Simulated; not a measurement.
## How Eu2ZrSnO6 absorbs and reflects light

Aim: the dielectric function of Eu2ZrSnO6, and the optical constants that follow from it.

Main program and level: unnamed code; DFT, PBE+U, plane-wave PAW, default files, scalar-relativistic, independent-particle optical response without local fields.

## (1) The starting structure

It takes space group Fm-3m (No. 225, cubic). The conventional cell has a = 8.296 Å, b = 8.296 Å, c = 8.296 Å, α = 90.00°, β = 90.00°, γ = 90.00°. Eu has 12 O at 2.93 Å nearest. Sn has 6 O at 2.06 Å nearest. Nearest to Zr lie 6 O at 2.09 Å. Nearest to O lie 1 Sn at 2.06 Å and 1 Zr at 2.09 Å and 4 Eu at 2.93 Å. Farther neighbours and most contacts between anions are not listed.

Coordinates:

```cif
data_structure
_symmetry_space_group_name_H-M 'P 1'
_symmetry_Int_Tables_number 1
_cell_length_a 5.8660
_cell_length_b 5.8660
_cell_length_c 5.8660
_cell_angle_alpha 60.000
_cell_angle_beta 60.000
_cell_angle_gamma 60.000
_cell_volume 142.73
loop_
_atom_site_label
_atom_site_type_symbol
_atom_site_fract_x
_atom_site_fract_y
_atom_site_fract_z
_atom_site_occupancy
Eu1 Eu 0.75000 0.75000 0.75000 1
Eu2 Eu 0.25000 0.25000 0.25000 1
Sn3 Sn 0.00000 0.00000 0.00000 1
Zr4 Zr 0.50000 0.50000 0.50000 1
O5 O 0.75203 0.75203 0.24797 1
O6 O 0.24797 0.24797 0.75203 1
O7 O 0.75203 0.24797 0.75203 1
O8 O 0.24797 0.75203 0.24797 1
O9 O 0.24797 0.75203 0.75203 1
O10 O 0.75203 0.24797 0.24797 1
```

## (2) Ground state and bands

The self-consistent density comes first; it also tells whether there is a gap, which decides the occupations and the need for a Drude term.

This step: DFT, PBE+U, plane-wave PAW, default files, scalar-relativistic, ground state.

input.yaml reads:

```yaml
crystal:
  lattice:
    - [0.0, 4.14788224, 4.14788224]
    - [4.14788224, 0.0, 4.14788224]
    - [4.14788224, 4.14788224, 0.0]
  atoms:
    - { symbol: Eu, position: [0.75, 0.75, 0.75], spin: 7.0 }
    - { symbol: Eu, position: [0.25, 0.25, 0.25], spin: 7.0 }
    - { symbol: Sn, position: [0.0, 0.0, 0.0] }
    - { symbol: Zr, position: [0.5, 0.5, 0.5] }
    - { symbol: O, position: [0.75202669, 0.75202669, 0.24797331] }
    - { symbol: O, position: [0.24797331, 0.24797331, 0.75202669] }
    - { symbol: O, position: [0.75202669, 0.24797331, 0.75202669] }
    - { symbol: O, position: [0.24797331, 0.75202669, 0.24797331] }
    - { symbol: O, position: [0.24797331, 0.75202669, 0.75202669] }
    - { symbol: O, position: [0.75202669, 0.24797331, 0.24797331] }
magnetization:
  spin_polarized: true
kpoints:
  mp_grid: { grid: [5, 5, 5] }
  band_path:
    path:
      - [[0.0, 0.0, 0.0], [0.5, 0.0, 0.5], [0.5, 0.25, 0.75], [0.375, 0.375, 0.75], [0.0, 0.0, 0.0], [0.5, 0.5, 0.5], [0.625, 0.25, 0.625], [0.5, 0.25, 0.75], [0.5, 0.5, 0.5], [0.375, 0.375, 0.75]]
      - [[0.625, 0.25, 0.625], [0.5, 0.0, 0.5]]
    npoints: 7
scf:
  occupations: { method: fermi_dirac, width: 0.05 }
  n_extra_bands: 14
hamiltonian:
  xc: pbe
  pseudopotentials: { kind: paw }
  hubbard: [{ species: Eu, l: f, u_eff: 6 }]
output:
  forces: true
  stress: true
  populations: true
  write_bands: true
```

Started as:

```console
$ dft run input.yaml --threads 4 --pin off --max-ram 8192MiB --backend cpu --events-out ev --progress --plain --runs-dir out
```

Numbers of over 12 decimals in the logs are rounded to 6 here.

Log:

```text
Warning: the band count 62 (scf.n_extra_bands) hosts the net moment |M| = 14.0000 μB (N_el = 96) but caps the reachable moment at 2·n_bands − N_el = 28.0000 μB, below the 66 bands that the automatic rule leaves for it — a moment growing past the seed, or the majority channel's smearing tail, pins there with fewer empty majority states than that count leaves; raise or omit scf.n_extra_bands unless the cap is intended
Eu: projections on atomic orbitals take those of the free atom [Kr 4d10] 4f7 5s2 5p6 5d0 6s2, of charge +0.00 (hamiltonian.pseudopotentials.projection_atoms); the dataset's partial waves leave at most 1.0e-3 of an orbital's norm unspanned inside its sphere
Sn: projections on atomic orbitals take those of the free atom [Kr] 4d10 5s2 5p2, of charge +0.00 (hamiltonian.pseudopotentials.projection_atoms); the dataset's partial waves leave at most 5.0e-6 of an orbital's norm unspanned inside its sphere
Zr: projections on atomic orbitals take those of the free atom [Ar 3d10] 4s2 4p6 4d2 5s2, of charge +0.00 (hamiltonian.pseudopotentials.projection_atoms); the dataset's partial waves leave at most 4.4e-6 of an orbital's norm unspanned inside its sphere
O: projections on atomic orbitals take those of the free atom [He] 2s2 2p4, of charge +0.00 (hamiltonian.pseudopotentials.projection_atoms); the dataset's partial waves leave at most 1.9e-8 of an orbital's norm unspanned inside its sphere
scf.n_extra_bands = 14 over 48 filled bands (N_el = 96.0): the run solves 62 bands
Engine: dft, aarch64-unknown-linux-gnu
Pseudopotentials: kind: paw
Pseudopotential: Eu, paw, valence charge 17, recommended cutoff 420 eV (normal), Eu.paw
Pseudopotential: Sn, paw, valence charge 14, recommended cutoff 420 eV (normal), Sn.paw
Pseudopotential: Zr, paw, valence charge 12, recommended cutoff 420 eV (normal), Zr.paw
Pseudopotential: O, paw, valence charge 6, recommended cutoff 420 eV (normal), O.paw
Functional definition: PBE
  parameter kappa = 0.804
  parameter beta = 0.066725
  exchange = pbe_x(kappa = kappa, mu = beta*pi^2/3)
  correlation = pbe_c(beta = beta)
Crystal: 10 atoms, lattice volume = 142.728 Å³
Basis set: ecut = 420 eV, 2741 PW (Γ), exchange–correlation on 80×80×80 points (8 copies of the dense FFT grid, shifted against one another)
Bands: 70, of which v1, the nominal top of the filled ones, is band 48 counted from 1 (47 counted from 0)
Symmetry: 48 space group operations
Space group: Fm-3m (ITA 225), of the structure as read, at distance tolerance 5.2e-5 Å
Magnetic group: BNS 225.116 (UNI 1618), of the structure as read, at distance tolerance 5.2e-5 Å
k-points: 10 of 125
Non-local potential: Eu, projectors of the file, l = 0: 3, l = 1: 2, l = 2: 2, l = 3: 3
Non-local potential: Sn, projectors of the file, l = 0: 2, l = 1: 2, l = 2: 2, l = 3: 2
Non-local potential: Zr, projectors of the file, l = 0: 3, l = 1: 2, l = 2: 2, l = 3: 2
Non-local potential: O, projectors of the file, l = 0: 2, l = 1: 2, l = 2: 1
PAW form: soft (Blöchl's): semilocal exchange-correlation on the pseudo side does not see the compensation charge
PAW one-centre angular grid: Eu, 590 points (default); XC on 64 Gauss nodes
PAW one-centre angular grid: Sn, 590 points (default); XC on 64 Gauss nodes
PAW one-centre angular grid: Zr, 590 points (default); XC on 64 Gauss nodes
PAW one-centre angular grid: O, 110 points (default); XC on 64 Gauss nodes
Initial density: superposition of atomic densities (chi_scale 0.1, normalization cell, long waves kept (reshape's long-wave potential 0.01 eV rms))
Initial wavefunctions: pseudopotential atomic-orbital guess
Functional: x = pbe(κ = 0.804, μ = 0.219515), c = pbe(β = 0.066725)
SCF iter   1: F=—  HF=-31156.908535 eV  |F-HF|=—  |Δ(HF+E_count)|=         —  Δρ=5.35e-2 (↑5.35e-2 ↓4.51e-2)  dr2=1.61e1  dr2_m=7.89e-1  M=13.833 μB ∫|m|=13.845 μB  β_m=0.30  ethr=3.10e-3  ⟨swp⟩=5.9  Hψ=5131  notcnv=0  defer=45
preconditioner: auto → Kerker (q_TF=auto, 2.554 Å⁻¹)  [metal: Δε(μ)=0.026 eV  Ē_g=16.123 eV  σ=0.050 eV  W_gap=0.13  n_scr=50 (ndim 8)  ℏωp=28.5 eV  f_vac=0.000  D(μ)=3.23/eV (n_scr^D=14)]
spin=Collinear: Kerker preconditioning applied to the charge; magnetization (m = ρ↑ − ρ↓) channel mixes plain (no charge-response kernel on spin).
SCF iter   2: F=—  HF=-31155.564144 eV  |F-HF|=—  |Δ(HF+E_count)|=    1.34e0  Δρ=3.87e-2 (↑3.87e-2 ↓3.00e-2)  dr2=7.40e0  dr2_m=4.43e-1  M=13.991 μB ∫|m|=14.039 μB  β_m=0.57  ethr=3.10e-3  ⟨swp⟩=3.1  Hψ=2543  notcnv=0
preconditioner: auto → Resta (q_TF=auto, 2.554 Å⁻¹)  ε∞=3.9  [insulator: Δε(μ)=3.416 eV  Ē_g=17.258 eV  σ=0.050 eV  W_gap=0.64  n_scr=50 (ndim 8)  ℏωp=29.5 eV  f_vac=0.000  D(μ)=0.59/eV (n_scr^D=0)  ε∞_Penn≈3.9]
spin=Collinear: Resta preconditioning applied to the charge; magnetization (m = ρ↑ − ρ↓) channel mixes plain (no charge-response kernel on spin).
SCF iter   3: F=—  HF=-31156.934307 eV  |F-HF|=—  |Δ(HF+E_count)|=    1.37e0  Δρ=9.67e-3 (↑9.67e-3 ↓8.20e-3)  dr2=4.85e-1  dr2_m=2.05e-2  M=14.000 μB ∫|m|=14.200 μB  β_m=0.67  ethr=3.10e-3  ⟨swp⟩=3.8  Hψ=4160  notcnv=0  defer=2
SCF iter   4: F=—  HF=-31157.114534 eV  |F-HF|=—  |Δ(HF+E_count)|=   1.80e-1  Δρ=5.44e-3 (↑5.44e-3 ↓4.46e-3)  dr2=1.02e-1  dr2_m=2.51e-3  M=14.000 μB ∫|m|=14.214 μB  β_m=0.63  ethr=5.05e-4  ⟨swp⟩=4.3  Hψ=3433  notcnv=0
SCF iter   5: F=—  HF=-31157.100574 eV  |F-HF|=—  |Δ(HF+E_count)|=   1.40e-2  Δρ=1.53e-3 (↑1.53e-3 ↓1.21e-3)  dr2=1.02e-2  dr2_m=6.36e-4  M=14.000 μB ∫|m|=14.205 μB  β_m=0.82  ethr=1.06e-4  ⟨swp⟩=3.4  Hψ=2697  notcnv=0
SCF iter   6: F=—  HF=-31157.109984 eV  |F-HF|=—  |Δ(HF+E_count)|=   9.41e-3  Δρ=5.12e-4 (↑5.12e-4 ↓4.86e-4)  dr2=1.53e-3  dr2_m=5.39e-5  M=14.000 μB ∫|m|=14.206 μB  β_m=0.77  ethr=1.06e-5  ⟨swp⟩=2.6  Hψ=2543  notcnv=0
SCF iter   7: F=—  HF=-31157.109882 eV  |F-HF|=—  |Δ(HF+E_count)|=   1.02e-4  Δρ=3.48e-4 (↑3.48e-4 ↓1.76e-4)  dr2=4.05e-4  dr2_m=3.17e-5  M=14.000 μB ∫|m|=14.207 μB  β_m=0.66  ethr=1.59e-6  ⟨swp⟩=2.1  Hψ=2669  notcnv=0
SCF iter   8: F=—  HF=-31157.109796 eV  |F-HF|=—  |Δ(HF+E_count)|=   8.61e-5  Δρ=1.05e-4 (↑1.05e-4 ↓8.31e-5)  dr2=4.89e-5  dr2_m=2.83e-6  M=14.000 μB ∫|m|=14.207 μB  β_m=0.83  ethr=4.22e-7  ⟨swp⟩=2.1  Hψ=2358  notcnv=0
Bands: 62, of which v1, the nominal top of the filled ones, is band 48 counted from 1 (47 counted from 0)
Initial density: handed on by an earlier stage of this run
iter 1 solved again at ethr=5.10e-8 eV; its pass at ethr=1.04e-6 eV (dr2=4.90e-5 eV) is discarded
SCF iter   1: F=—  HF=-31157.109797 eV  |F-HF|=—  |Δ(HF+E_count)|=         —  Δρ=1.09e-4 (↑1.09e-4 ↓8.30e-5)  dr2=5.08e-5  dr2_m=3.04e-6  M=14.000 μB ∫|m|=14.207 μB  ethr=5.10e-8  ⟨swp⟩=4.0  Hψ=10939  notcnv=0
iteration 1: the SCF starts in the orbital order of the open f shells that the search before it chose, by its bands or by converging an SCF in each of two, with that order's moments; no other order was found more than 0.2 meV higher (one found slightly lower counts as degenerate)
preconditioner: auto → Resta (q_TF=auto, 2.554 Å⁻¹)  ε∞=4.3  [insulator: Δε(μ)=2.912 eV  Ē_g=16.202 eV  σ=0.050 eV  W_gap=1.00  n_scr=50 (ndim 8)  ℏωp=29.5 eV  f_vac=0.004  D(μ)=0.00/eV (n_scr^D=0)  ε∞_Penn≈4.3]
spin=Collinear: Resta preconditioning applied to the charge; magnetization (m = ρ↑ − ρ↓) channel mixes plain (no charge-response kernel on spin).
SCF iter   2: F=—  HF=-31157.109836 eV  |F-HF|=—  |Δ(HF+E_count)|=         —  Δρ=1.78e-4 (↑1.78e-4 ↓6.99e-5)  dr2=1.09e-4  dr2_m=5.94e-6  M=14.000 μB ∫|m|=14.207 μB  β_m=0.30  ethr=5.10e-8  ⟨swp⟩=2.7  Hψ=2444  notcnv=0
Mixer restart at iter 2: flushing history
SCF iter   3: F=—  HF=-31157.109810 eV  |F-HF|=—  |Δ(HF+E_count)|=   2.64e-5  Δρ=7.06e-5 (↑7.06e-5 ↓3.86e-5)  dr2=3.07e-5  dr2_m=5.52e-7  M=14.000 μB ∫|m|=14.207 μB  β_m=0.39  ethr=5.10e-8  ⟨swp⟩=2.0  Hψ=1984  notcnv=0
SCF iter   4: F=—  HF=-31157.109802 eV  |F-HF|=—  |Δ(HF+E_count)|=   7.94e-6  Δρ=1.54e-5 (↑1.50e-5 ↓1.54e-5)  dr2=3.86e-6  dr2_m=5.55e-9  M=14.000 μB ∫|m|=14.207 μB  β_m=0.57  ethr=3.20e-8  ⟨swp⟩=2.3  Hψ=1827  notcnv=0
SCF iter   5: F=—  HF=-31157.109800 eV  |F-HF|=—  |Δ(HF+E_count)|=   1.80e-6  Δρ=6.49e-6 (↑6.49e-6 ↓4.85e-6)  dr2=1.96e-7  dr2_m=8.99e-9  M=14.000 μB ∫|m|=14.207 μB  β_m=0.79  ethr=4.02e-9  ⟨swp⟩=2.0  Hψ=1872  notcnv=0
SCF iter   6: F=-31157.109800 eV  HF=-31157.109800 eV  |F-HF|=6.23e-8  |Δ(HF+E_count)|=   1.44e-9  Δρ=3.81e-6 (↑3.42e-6 ↓3.81e-6)  dr2=7.08e-8  dr2_m=1.19e-10  M=14.000 μB ∫|m|=14.207 μB  ethr=1.04e-10  ⟨swp⟩=7.3  Hψ=6083  notcnv=0
SCF 1 converged in 6 iterations: F = -31157.109800 eV  dr2 = 7.08e-8
  greatest PAW one-centre occupation: 1.000 electrons in one spin orbital (limit 2), on the Eu atom at site 1 (counted from 0), in its partial waves of l = 0
NSCF: frozen V_eff on 72 k-points
SCF converged after 14 iterations (8 of them in the search for the orbital order of the open f shells)
Magnetization: 14.0000 μB (55.0000 up, 41.0000 down)
Absolute magnetization: 14.2067 μB (∫|ρ↑−ρ↓|, with the PAW one-centre terms)
Spin contamination: 0.0131 ħ² per cell (⟨S²⟩ above its minimum at these occupations)
Per-site moments (μB) at R_I (Å): [(6.888791, 1.209881), (6.888791, 1.209881), (0.000568638, 0.848565), (0.00250251, 0.862436), (-0.016927, 0.848565), (-0.016927, 0.848565), (-0.016927, 0.848565), (-0.016927, 0.848565), (-0.016927, 0.848565), (-0.016927, 0.848565)]
Free energy (F): -31157.109800 eV
Harris-Foulkes:  -31157.109800 eV  (|F-HF|=6.23e-8)
Internal energy: -31157.109800 eV  (E = F + TS)
E sigma→0 (E₀):  -31157.109800 eV
Fermi energy:    12.488484 eV
--- Per-component energies (eV) ---
  E_band       = -73.400226
  E_kinetic    = 2271.265590
  E_local      = -6612.244169  (includes V_loc(G=0)·N_el)
  E_nonlocal   = 1303.941518
  E_hartree    = 2694.015589
  E_xc         = -1339.086221
  E_vxc        = -1255.747270  (∫ρ·V_xc dr)
  E_hubbard    = 0.141366  (on-site DFT+U / exact-exchange correction)
  E_vhub       = -41.747226  (the Hubbard potential's part of the band-sum identity)
  E_paw        = -20837.087717  (= ΣΔE_a)
  E_vpaw       = -1126.923842  (= ΣTr[D̂ρ^β])
  E_aug_tail   = 0.014883  (compensation charges beyond the density's cutoff)
  E_ewald      = -8638.070639
  E_smearing   = -0.000000  (= −TS)
  E_closure    = -0.000000  (closes the sum)
  Σ components = -31157.109800   (vs F -31157.109800, Δ=0.00e0)
--- Forces (eV/Å), atoms counted from 1 ---
  atom   1  Eu     0.00000000     0.00000000     0.00000000
  atom   2  Eu     0.00000000     0.00000000     0.00000000
  atom   3  Sn    -0.00000000     0.00000000     0.00000000
  atom   4  Zr     0.00000000     0.00000000     0.00000000
  atom   5  O     -0.00000000     0.00000000    -0.30275729
  atom   6  O      0.00000000     0.00000000     0.30275729
  atom   7  O      0.00000000    -0.30275729    -0.00000000
  atom   8  O     -0.00000000     0.30275729     0.00000000
  atom   9  O     -0.30275729    -0.00000000    -0.00000000
  atom  10  O      0.30275729     0.00000000     0.00000000
  max |Σ_I F_I| component: 4.49e-16 eV/Å
--- Stress (GPa, compression-positive) ---
       -1.106118       0.000000      -0.000000
        0.000000      -1.106118       0.000000
        0.000000       0.000000      -1.106118
  P = ⅓ Tr σ = -1.1061 GPa (-11.061 kbar)
--- Band table (eV; the first three rows and the last of 20) ---
  k-point 0 ↑: bands = [... 44 lower, 10.5590, 10.6066, 10.6853, 10.6853, 10.6853, 10.9012, 10.9012, 10.9012, ... 10 higher]
  k-point 1 ↑: bands = [... 44 lower, 10.5522, 10.5983, 10.6516, 10.6523, 10.6523, 10.7727, 10.7727, 10.7813, ... 10 higher]
  k-point 2 ↑: bands = [... 44 lower, 10.5584, 10.5752, 10.5930, 10.5930, 10.6037, 10.6172, 10.6172, 10.6247, ... 10 higher]
  k-point 9 ↓: bands = [... 44 lower, 15.6087, 17.0101, 17.1623, 17.4722, 17.5156, 17.8434, 17.9893, 18.1581, ... 10 higher]
Occupation matrices written to <dir>
--- Löwdin populations: 10 sites ---
  site symbol       q [e]    m [muB]
     0     Eu     16.2612     7.0397
     1     Eu     16.2612     7.0397
     2     Sn     12.2950     0.0031
     3     Zr     10.5888     0.0101
     4      O      6.7126    -0.0163
     5      O      6.7126    -0.0163
     6      O      6.7126    -0.0163
     7      O      6.7126    -0.0163
     8      O      6.7126    -0.0163
     9      O      6.7126    -0.0163
  spilling = 0.003314 (of n_electrons = 96.000000)
```

Run time: 65 s. Hardware: 4 threads of Arm Neoverse N1, shared host; peak memory 1.2 GiB.

Numbers from this step:

| Property | Result |
| --- | --- |
| free energy | -31157.1098 eV |
| Fermi energy | 12.49 eV |
| gap by band count | 2.916 eV |
| magnetization | 14 μB |
| absolute magnetization | 14.21 μB |
| electrons | 96 |
| symmetry operations | 48 |
| pressure | -1.106 GPa |
| gap on the k-mesh | 2.916 eV |
| volume | 142.7 Å³ |
| gap on the path | 2.916 eV |

There is a gap, 2.92 eV on the path, so no carriers' term is needed. The cell is left with a pressure of -1.1 GPa and forces up to 0.30 eV/Å, as it stands unrelaxed at this level.

Both spins together. The electronic bands at the labelled points (eV, zero at the Fermi level; v1 is the highest filled band, c1 the lowest empty one):

| point | v4 | v3 | v2 | v1 | c1 | c2 | c3 | c4 |
| --- | --- | --- | --- | --- | --- | --- | --- | --- |
| Γ | -1.59 | -1.55 | -1.55 | -1.55 | 1.36 | 1.64 | 2.06 | 2.06 |
| 0.43 of the way | -1.72 | -1.68 | -1.68 | -1.68 | 2.19 | 2.24 | 2.37 | 2.38 |
| X | -1.86 | -1.86 | -1.74 | -1.74 | 1.91 | 1.92 | 2.59 | 2.62 |
| 0.57 of the way | -1.88 | -1.82 | -1.78 | -1.75 | 2.23 | 2.23 | 2.66 | 2.67 |
| W | -1.85 | -1.82 | -1.77 | -1.77 | 2.46 | 2.48 | 2.80 | 2.80 |
| 0.57 of the way | -1.87 | -1.82 | -1.78 | -1.73 | 2.40 | 2.41 | 2.70 | 2.71 |
| K | -1.89 | -1.82 | -1.78 | -1.72 | 2.36 | 2.37 | 2.67 | 2.69 |
| 0.43 of the way | -1.80 | -1.77 | -1.66 | -1.63 | 2.32 | 2.50 | 2.52 | 2.59 |
| Γ | -1.59 | -1.55 | -1.55 | -1.55 | 1.36 | 1.64 | 2.06 | 2.06 |
| 0.43 of the way | -1.72 | -1.72 | -1.59 | -1.56 | 2.06 | 2.19 | 2.19 | 2.25 |
| L | -1.88 | -1.88 | -1.59 | -1.58 | 2.40 | 2.40 | 2.53 | 2.53 |
| 0.43 of the way | -1.88 | -1.88 | -1.65 | -1.64 | 2.46 | 2.57 | 2.63 | 2.68 |
| U | -1.89 | -1.82 | -1.78 | -1.72 | 2.36 | 2.37 | 2.67 | 2.69 |
| 0.57 of the way | -1.87 | -1.82 | -1.78 | -1.74 | 2.43 | 2.44 | 2.71 | 2.73 |
| W | -1.85 | -1.82 | -1.77 | -1.77 | 2.46 | 2.48 | 2.80 | 2.80 |
| 0.43 of the way | -1.87 | -1.86 | -1.71 | -1.69 | 2.56 | 2.64 | 2.69 | 2.72 |
| L | -1.88 | -1.88 | -1.59 | -1.58 | 2.40 | 2.40 | 2.53 | 2.53 |
| 0.43 of the way | -1.88 | -1.88 | -1.65 | -1.64 | 2.46 | 2.57 | 2.63 | 2.68 |
| K | -1.89 | -1.82 | -1.78 | -1.72 | 2.36 | 2.37 | 2.67 | 2.69 |
| jump to U | -1.89 | -1.82 | -1.78 | -1.72 | 2.36 | 2.37 | 2.67 | 2.69 |
| 0.57 of the way | -1.87 | -1.84 | -1.75 | -1.73 | 2.01 | 2.02 | 2.61 | 2.63 |
| X | -1.86 | -1.86 | -1.74 | -1.74 | 1.91 | 1.92 | 2.59 | 2.62 |

[end of part 1 of 2]

[Logs are printed without paths, hosts, clocks, repeated set-up lines and the standing remarks that a program may print on its own settings, such as how far it seeks lower states.]

[Hosts, paths, dates, database ids (printed as entryN), source tags and the programs' standing remarks are cut or masked in the printed files.]
